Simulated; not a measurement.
## ZnS (F-43m): the host for defect calculations

Aim: the runs on the perfect crystal ZnS (F-43m) that a defect calculation needs first.

Program: an electronic-structure code. Level of theory: plane-wave PAW DFT, r2SCAN; relaxation of the host's cell and atoms; PAW set soft_1, in the first sound run; inputs show where later runs differ. Results are calculated unless marked as measured.

## (1) Starting point

Symmetry: F-43m, No. 216, cubic system. The conventional cell has a = 5.387 Å, b = 5.387 Å, c = 5.387 Å, α = 90.00°, β = 90.00°, γ = 90.00°. Nearest to Zn lie 4 S at 2.33 Å. S has 4 Zn at 2.33 Å nearest. Farther neighbours and most contacts between anions are not listed.

## (2) Host cell relaxation

Cell and atoms are relaxed together, until forces and stress fall under their thresholds.

File cell/input.yaml:

```yaml
crystal:
  lattice:
    - [0.0, 2.6936829, 2.6936829]
    - [2.6936829, 0.0, 2.6936829]
    - [2.6936829, 2.6936829, 0.0]
  atoms:
    - { symbol: Zn, position: [0.0, 0.0, 0.0] }
    - { symbol: S, position: [0.75, 0.75, 0.75] }
basis:
  ecutwfc: 500
  xc_grid: 2
hamiltonian:
  xc: r2scan
  pseudopotentials: { kind: paw, paw: { folder: soft_1 } }
kpoints:
  mp_grid: { grid: [9, 9, 9] }
scf:
  occupations: { method: fixed }
  max_iter: 100
relax:
  f_tol: 0.005
  max_steps: 60
  cell: {}
output:
  forces: true
  stress: true
checkpoint:
  write: "../cell.run"
  compress: false
  write_wavefunctions: false
  write_every: 100000
```

The run is started by

```
$ dft run input.yaml --threads 32 --pin off --max-ram 84787MiB --backend cuda --events-out ev --progress --plain --runs-dir out --max-vram 78GiB
```

Numbers of over 12 decimals in the logs are rounded to 6 here.

The log of the run:

```text
[... repeated set-up lines and file paths are left out, and long positions are rounded to six places ...]
Engine: dft, aarch64-unknown-linux-gnu
Pseudopotentials: kind: paw
Pseudopotential: Zn, paw, valence charge 12, recommended cutoff 500 eV (meta_gga), soft_1/Zn.paw
Pseudopotential: S, paw, valence charge 6, recommended cutoff 500 eV (meta_gga), soft_1/S.paw
Functional definition: r2SCAN
  parameter k0 = 0.174
  parameter k1 = 0.065
  parameter a1 = 4.9479
  exchange = r2scan_x(k0 = k0, k1 = k1, a1 = a1)
  correlation = r2scan_c
[...]
Crystal: 2 atoms, lattice volume = 39.090 Å³
Basis set: ecut = 500 eV, 965 PW (Γ), exchange–correlation on 60×60×60 points (8 copies of the dense FFT grid, shifted against one another)
Bands: 13, of which v1, the nominal top of the filled ones, is band 9 counted from 1 (8 counted from 0)
Symmetry: 24 space group operations
Space group: F-43m (ITA 216), of the structure as read, at distance tolerance 3.4e-5 Å
k-points: 35 of 729 (time reversal used)
Non-local potential: Zn, projectors of the file, l = 0: 2, l = 1: 2, l = 2: 3, l = 3: 1
Non-local potential: S, projectors of the file, l = 0: 2, l = 1: 2, l = 2: 1
PAW form: soft (Blöchl's): semilocal exchange-correlation on the pseudo side does not see the compensation charge
PAW frozen core: Zn, regenerated for the run's functional (the file was generated under x = pbe(κ = 0.804, μ = 0.219515), c = pbe(β = 0.066725))
PAW frozen core: S, regenerated for the run's functional (the file was generated under x = pbe(κ = 0.804, μ = 0.219515), c = pbe(β = 0.066725))
PAW one-centre angular grid: Zn, 590 points (default); XC on 160 Gauss nodes
PAW one-centre angular grid: S, 302 points (default); XC on 160 Gauss nodes
Initial density: superposition of atomic densities (chi_scale 0.1, normalization cell, long waves kept (reshape's long-wave potential 0.00 eV rms))
Initial wavefunctions: pseudopotential atomic-orbital guess
[...]
Functional: x = r2scan, c = r2scan; τ floored in thin density (d = 2e-4 eV/Å³)
SCF iter   1: F=—  HF=-4233.503194 eV  |Δ(HF+E_count)|=         —  Δρ=5.35e-2  dr2=5.90e-1  dr2_τ=1.41e-2  Hψ=2714
preconditioner: auto → none  [insulator: Δε(μ)=2.791 eV  Ē_g=13.434 eV  n_scr=14 (ndim 8)  ℏωp=25.2 eV  f_vac=0.000  ε∞_Penn≈4.5]
SCF iter   2: F=—  HF=-4233.459638 eV  |Δ(HF+E_count)|=   4.36e-2  Δρ=1.59e-2  dr2=6.35e-2  dr2_τ=1.45e-3  Hψ=1103
[...]
SCF iter   7: F=-4233.452042 eV  HF=-4233.452042 eV  |Δ(HF+E_count)|=   1.31e-7  Δρ=8.59e-6  dr2=1.42e-8  dr2_τ=6.97e-10  Hψ=1888
SCF 1 converged in 7 iterations: F = -4233.452042 eV  dr2 = 1.42e-8
  greatest PAW one-centre occupation: 0.983 electrons in one spin orbital (limit 2), on the Zn atom at site 0 (counted from 0), in its partial waves of l = 2
relax step   1: F+E_penalty+E_count = -4233.45204195 eV  Δ(F+E_penalty+E_count) = +0.000e0 eV  max|allowed force component| = 1.388e-16 eV/Å  Δτ_max = 0.0000 Å  P = +0.130 GPa  Ω = 39.090 Å³  (7 SCF iters, dr2 threshold 1.00e-7 eV, accepted)
[... the SCF cycles and remarks between the steps are left out from here to the last step ...]
relax step   2: F+E_penalty+E_count = -4233.45205112 eV  Δ(F+E_penalty+E_count) = -9.165e-6 eV  max|allowed force component| = 6.014e-17 eV/Å  Δτ_max = 0.0000 Å  P = +0.053 GPa  Ω = 39.129 Å³  energy of the carried Pulay correction = -1.273e-5 eV  (3 SCF iters, dr2 threshold 4.23e-8 eV, accepted)
relax step   3: F+E_penalty+E_count = -4233.45204682 eV  Δ(F+E_penalty+E_count) = +4.297e-6 eV  max|allowed force component| = 6.303e-17 eV/Å  Δτ_max = 0.0000 Å  P = +0.001 GPa  Ω = 39.155 Å³  energy of the carried Pulay correction = -2.138e-5 eV  (4 SCF iters, dr2 threshold 6.91e-9 eV, accepted)
[...]
iter 1 solved again at ethr=2.76e-7 eV; its pass at ethr=3.10e-3 eV (dr2=4.97e-5 eV) is discarded
SCF iter   1: F=—  HF=-4233.452029 eV  |Δ(HF+E_count)|=         —  Δρ=6.66e-6  dr2=8.84e-9  dr2_τ=6.61e-10  Hψ=4115
eigensolver tolerance schedule: the retry pair's looser diagonalisation over-reported the residual by 5621.27 of it (diagonalisation noise at 1.00 of the residual, at the tolerance the schedule requests for it); [...]
[...]
SCF iter   2: F=—  HF=-4233.452065 eV  |Δ(HF+E_count)|=   3.65e-5  Δρ=1.42e-6  dr2=5.07e-10  dr2_τ=2.32e-10  Hψ=1090
SCF iter   3: F=—  HF=-4233.452065 eV  |Δ(HF+E_count)|=  4.91e-11  Δρ=1.49e-6  dr2=3.52e-10  dr2_τ=1.55e-11  Hψ=768
SCF iter   4: F=—  HF=-4233.452065 eV  |Δ(HF+E_count)|=  6.00e-11  Δρ=5.78e-7  dr2=1.24e-10  dr2_τ=8.77e-12  Hψ=735
SCF iter   5: F=-4233.452065 eV  HF=-4233.452065 eV  |Δ(HF+E_count)|=  5.46e-11  Δρ=1.62e-7  dr2=5.27e-12  dr2_τ=8.46e-13  Hψ=3579
SCF 4 converged in 5 iterations: F = -4233.452065 eV  dr2 = 5.27e-12
relax step   4: F+E_penalty+E_count = -4233.45206508 eV  Δ(F+E_penalty+E_count) = -1.826e-5 eV  max|allowed force component| = 6.939e-17 eV/Å  Δτ_max = 0.0000 Å  P = +0.001 GPa  Ω = 39.155 Å³  stress off target by 1.17e-3 GPa  SCF on the basis re-selected at this cell (its energy is not comparable with the rows above)  (5 SCF iters)
basis re-selected at this cell: Δ(F+E_penalty+E_count) = -1.826e-5 eV, ΔP = +0.001 GPa vs the last step (what re-selecting the basis moved, of the pressure what is left beyond the Pulay correction that the steps carried, after the strain that the cell walked [...]
SCF converged after 5 iterations
Free energy (F): -4233.452065 eV
Harris-Foulkes:  -4233.452065 eV  (|F-HF|=3.64e-12)
Internal energy: -4233.452065 eV  (E = F + TS)
E sigma→0 (E₀):  -4233.452065 eV
Fermi energy:    5.590570 eV
--- Per-component energies (eV) ---
  E_band       = -1.603522
  E_kinetic    = 251.814457
  E_local      = -2269.694405  (includes V_loc(G=0)·N_el)
  E_nonlocal   = 860.787904
  E_hartree    = 867.778651
  E_xc         = -153.912418
  E_vxc        = -140.429735  (∫ρ·V_xc dr)
  E_paw        = -2533.374301  (= ΣΔE_a)
  E_vpaw       = -446.455436  (= ΣTr[D̂ρ^β])
  E_aug_tail   = 0.000068  (compensation charges beyond the density's cutoff)
  E_vtau       = 6.816389  (kinetic-family band-sum trace: ∫τ·v_τ [+ j·A + Jᵃ·Aᵃ] dr)
  E_ewald      = -1256.559637
  E_core_change = -0.292384  (= ΣΔE_core)
  E_smearing   = -0.000000  (= −TS)
  E_closure    = 0.000000  (closes the sum)
  Σ components = -4233.452065   (vs F -4233.452065, Δ=0.00e0)
--- Forces (eV/Å), atoms counted from 1 ---
  atom   1  Zn    -0.00000000     0.00000000     0.00000000
  atom   2  S      0.00000000    -0.00000000    -0.00000000
  max |Σ_I F_I| component: 5.55e-17 eV/Å
--- Stress (GPa, compression-positive) ---
        0.001168      -0.000000      -0.000000
       -0.000000       0.001168      -0.000000
       -0.000000       0.000000       0.001168
  P = ⅓ Tr σ = 0.0012 GPa (0.012 kbar)
--- Band table (eV; the first three rows and the last of 35) ---
  k-point 0: bands = ["-8.1479", "-0.9406", "-0.9406", "-0.9406", [... 5 left out ...] "8.2877", "12.4502", "12.4502", "12.4502"]
  k-point 1: bands = ["-8.0507", "-0.9389", "-0.9227", "-0.9227", [... 5 left out ...] "8.9626", "12.3549", "12.6649", "12.6649"]
  [... further k-points left out ...]
--- Relaxed structure (3 steps of the walk, 3 accepted, 1 SCFs on fresh bases) ---
  F+E_penalty+E_count = -4233.45206508 eV   max|allowed force component| = 6.939e-17 eV/Å   (the final SCF, on the basis selected at the relaxed cell)
  cell:  # Å, volume = 39.1547 Å³
    - [0, 2.695161, 2.695161]
    - [2.695161, 0, 2.695161]
    - [2.695161, 2.695161, 0]
  atoms:
    - { symbol: Zn, position: [0, 0, 0] }
    - { symbol: S, position: [0.75, 0.75, 0.75] }
```

It took 2.3 s on 1 × NVIDIA GB200 with 32 threads of Arm Neoverse V2, shared host; peak memory 1.1 GiB.

Little changed from the start: no atom moved by 0.005 Å and no cell edge by 0.1 %.

Numbers from this step:

```
pressure : 0.001168 GPa
```

## (3) Dielectric tensors of the host

The response to a uniform electric field gives the electronic dielectric tensor.

This step: plane-wave PAW DFPT, PBEsol; dielectric tensors, Born charges and zone-centre modes of the host; PAW set soft_1.

File eps/input.yaml:

```yaml
crystal:
  lattice:
    - [0.0, 2.6951612582, 2.6951612582]
    - [2.6951612582, 0.0, 2.6951612582]
    - [2.6951612582, 2.6951612582, 0.0]
  atoms:
    - { symbol: Zn, position: [0.0, 0.0, 0.0] }
    - { symbol: S, position: [0.75, 0.75, 0.75] }
basis:
  ecutwfc: 420
hamiltonian:
  xc: pbesol
  pseudopotentials: { kind: paw, paw: { folder: soft_1 }, xc_functional: pbe }
kpoints:
  mp_grid: { grid: [8, 8, 8] }
scf:
  occupations: { method: fixed }
  max_iter: 100
phonons:
  method: dfpt
  dielectric: true
  rigid_motions: translations
```

The log of the run:

```text
[...]
device memory: the entry about to start is reckoned to put 1.4 GiB on a device that reports 167.0 GiB free (of which the cap on the GPU budget leaves the run 78.0 GiB)
GPU FFT provider: cuFFT
GPU libraries: cuBLAS 13.8.1, cuFFT 12.4.0, cuSOLVER 12.3.2
GPU matrix products: emulated (plane waves: as basis.precision tells), large ones in fixed point in workspaces of 1.00 GiB
Crystal: 2 atoms, lattice volume = 39.155 Å³
Basis set: ecut = 420 eV, 749 PW (Γ), exchange–correlation on 54×54×54 points (8 copies of the dense FFT grid, shifted against one another)
Bands: 13, of which v1, the nominal top of the filled ones, is band 9 counted from 1 (8 counted from 0)
Symmetry: 24 space group operations
k-points: 95 of 512 (irreducible under 4 space group operations, time reversal used)
[...]
GPU buffer pool allocated for 19683 grid points (all kernels)
GPU transforms: local potential and band sums: pruned to the plane-wave sphere, on 25×25×25
[...]
SCF iter   1: F=—  HF=-4167.522020 eV  |Δ(HF+E_count)|=         —  Δρ=3.86e-2  dr2=3.30e-1  Hψ=7356
[...]
SCF iter   9: F=-4167.437280 eV  HF=-4167.437280 eV  |Δ(HF+E_count)|=  9.73e-11  Δρ=1.69e-7  dr2=7.37e-12  Hψ=9703
SCF 1 converged in 9 iterations: F = -4167.437280 eV  dr2 = 7.37e-12
[...]
the response reads at least the filled bands of the reference SCF and the lowest empty band at each k-point, and that SCF's band table does not vouch for those bands. The notice of the band table in this run's record says why
DFPT response loops at Γ: preconditioner auto → none (the input reference at scf.mixing.eps_inf says where Resta's filter doesn't serve); β = 0.50; Broyden in place of MSR1
── the response to a field inside a basis, on 8×8×8 k-points: an SCF that follows is theirs, and a resumed run solves both again ──
Bands: 10, of which v1, the nominal top of the filled ones, is band 9 counted from 1 (8 counted from 0)
k-points: 60 of 512 (irreducible under 6 space group operations, time reversal used)
[...]
Eigensolver: Dense (60 Hₖ)
SCF iter   1: F=—  HF=-4167.438015 eV  |Δ(HF+E_count)|=         —  Δρ=3.20e-4  dr2=1.37e-5
[...]
SCF iter   4: F=-4167.438011 eV  HF=-4167.438011 eV  |Δ(HF+E_count)|=   1.17e-5  Δρ=1.70e-5  dr2=5.57e-8
SCF 1 converged in 4 iterations: F = -4167.438011 eV  dr2 = 5.57e-8
[...]
WARN: field response: ε∞ stands inside a basis, on 8×8×8 points; [...]
SCF converged after 9 iterations
Free energy (F): -4167.437280 eV
[...]
Internal energy: -4167.437280 eV  (E = F + TS)
E sigma→0 (E₀):  -4167.437280 eV
Fermi energy:    5.769627 eV
[...]
--- Band table (eV; the first three rows and the last of 95) ---
[...]
[... further k-points left out ...]
--- Phonons (Γ-DFPT): 2 representative perturbations + reference, on 95 of 512 k-points (Σ response iterations 11) ---
  k mesh reduced under 4 symmetry operations, with k and −k counted as one. Each operation leaves every solved perturbation unchanged. A smaller set is not considered because the run solves the response to a homogeneous field
  ASR residual: 1.305e-4 → 0.000e0 eV/Å²; symmetrization residual: 7.289e-6 eV/Å²
  ASR residual per site (eV/Å²): 1.31e-4 1.16e-4
  Γ frequencies (cm⁻¹): 0.00 0.00 0.00 269.49 269.49 269.49
  ε∞ (high-frequency dielectric tensor):
        6.093818    -0.000000    -0.000000
       -0.000000     6.093818     0.000000
       -0.000000     0.000000     6.093818
  ε⁰ (static dielectric tensor: ions relaxed, cell fixed):
        9.210369    -0.000000     0.000000
       -0.000000     9.210369     0.000000
        0.000000     0.000000     9.210369
  ε⁰ − ε∞ (ionic part):
        3.116551    -0.000000     0.000000
       -0.000000     3.116551     0.000000
        0.000000     0.000000     3.116551
  softest optical mode at Γ: 269.49 cm⁻¹; the repairs (sum rule, projections) moved no ω² at Γ by more than (1.16 cm⁻¹)²
  Born effective charges Z* (e; rows j = field, columns β = displacement):
    site 0:
         1.96829   -0.00000    0.00000
        -0.00000    1.96829    0.00000
         0.00000    0.00000    1.96829
    site 1:
        -1.96829    0.00000   -0.00000
         0.00000   -1.96829   -0.00000
        -0.00000   -0.00000   -1.96829
  Z* charge neutrality: 3.054e-4 e pre-enforcement
  solved inside a basis spanned on kpoints, on 8×8×8 k-points, its susceptibility summed on 12×12×12: ε∞ is read to err by 1.6e-2, Z* by 1.3e-2 e (field_mesh: kpoints solves on kpoints); Z* is corrected for what the basis lacks
  optical modes at Γ without the LO–TO term, one row a degenerate level:
      ω (cm⁻¹)  modes    IR ((D/Å)²/amu)
        269.49      3            12.4650
  optical modes at Γ + LO–TO along q̂ = [1.0000, 0.0000, 0.0000]:
      ω (cm⁻¹)  modes    IR ((D/Å)²/amu)
        269.49      2             8.3100
        331.31      1             4.1550
  optical modes at Γ + LO–TO along q̂ = [0.0000, 1.0000, 0.0000]:
      ω (cm⁻¹)  modes    IR ((D/Å)²/amu)
        269.49      2             8.3100
        331.31      1             4.1550
  optical modes at Γ + LO–TO along q̂ = [0.0000, 0.0000, 1.0000]:
      ω (cm⁻¹)  modes    IR ((D/Å)²/amu)
        269.49      2             8.3100
        331.31      1             4.1550
```

Run time: 5.2 s. Hardware: 1 × NVIDIA GB200 with 32 threads; peak memory 1.4 GiB.

Reading the cycles: dr2 is the Hartree energy of the density residual (eV), the measure of convergence; HF is the Harris–Foulkes estimate of the energy, which meets the free energy F at convergence.

Electronic dielectric tensor:

```
6.09 0.00 0.00
0.00 6.09 0.00
0.00 0.00 6.09
```

Static dielectric tensor:

```
9.21 0.00 0.00
0.00 9.21 0.00
0.00 0.00 9.21
```

The electronic dielectric tensor is isotropic, 6.09. The static dielectric tensor is isotropic, 9.21.

## (4) Host on a dense mesh

This step: plane-wave PAW DFT, r2SCAN; single point of the defect-free host, a test of the k-point sampling; PAW set soft_1.

File dense/input.yaml:

```yaml
crystal:
  lattice:
    - [0.0, 2.6951612582, 2.6951612582]
    - [2.6951612582, 0.0, 2.6951612582]
    - [2.6951612582, 2.6951612582, 0.0]
  atoms:
    - { symbol: Zn, position: [0.0, 0.0, 0.0] }
    - { symbol: S, position: [0.75, 0.75, 0.75] }
basis:
  ecutwfc: 500
  xc_grid: 2
hamiltonian:
  xc: r2scan
  pseudopotentials: { kind: paw, paw: { folder: soft_1 } }
kpoints:
  mp_grid: { grid: [9, 9, 9] }
scf:
  occupations: { method: fermi_dirac, width: 0.01 }
  max_iter: 100
  lower_state_search: "off"
checkpoint:
  write: "../dense.run"
  compress: false
  write_wavefunctions: false
  write_every: 100000
```

The log of the run:

```text
[...]
GPU FFT provider: cuFFT
GPU libraries: cuBLAS 13.8.1, cuFFT 12.4.0, cuSOLVER 12.3.2
[...]
Crystal: 2 atoms, lattice volume = 39.155 Å³
Basis set: ecut = 500 eV, 965 PW (Γ), exchange–correlation on 60×60×60 points (8 copies of the dense FFT grid, shifted against one another)
Bands: 13, of which v1, the nominal top of the filled ones, is band 9 counted from 1 (8 counted from 0)
Symmetry: 24 space group operations
[...]
k-points: 35 of 729 (time reversal used)
[...]
GPU buffer pool allocated for 27000 grid points (all kernels)
GPU transforms: local potential: pruned to the plane-wave sphere, on 27×27×27; band sums: pruned to the plane-wave sphere, on 30×30×30
[...]
SCF iter   1: F=-4233.257686 eV  HF=-4233.503363 eV  |Δ(HF+E_count)|=         —  Δρ=5.35e-2  dr2=5.90e-1  dr2_τ=1.40e-2  Hψ=3529
[...]
SCF iter   7: F=-4233.452065 eV  HF=-4233.452065 eV  |Δ(HF+E_count)|=   1.43e-7  Δρ=9.14e-6  dr2=1.76e-8  dr2_τ=6.78e-10  Hψ=1238
SCF 1 converged in 7 iterations: F = -4233.452065 eV  dr2 = 1.76e-8
[...]
SCF converged after 7 iterations
Free energy (F): -4233.452065 eV
[...]
Internal energy: -4233.452065 eV  (E = F + TS)
E sigma→0 (E₀):  -4233.452065 eV
Fermi energy:    6.944665 eV
[...]
```

The job ended after 0.81 s (1 × NVIDIA GB200 with 32 threads; peak memory 1 GiB; 1.9 s of CPU time).

(Part 1 of 2 ends here.)

[Logs are printed without paths, hosts, clocks, repeated set-up lines and the standing remarks that a program may print on its own settings, such as how far it seeks lower states.]

[Hosts, paths, dates, database ids (printed as entryN), source tags and the programs' standing remarks are cut or masked in the printed files.]

[Runs of the host that timed out are not shown.]

[For some hosts the program warned that the k-mesh of the response run may be too coarse for force constants and the static dielectric constant; such warnings are not always shown.]
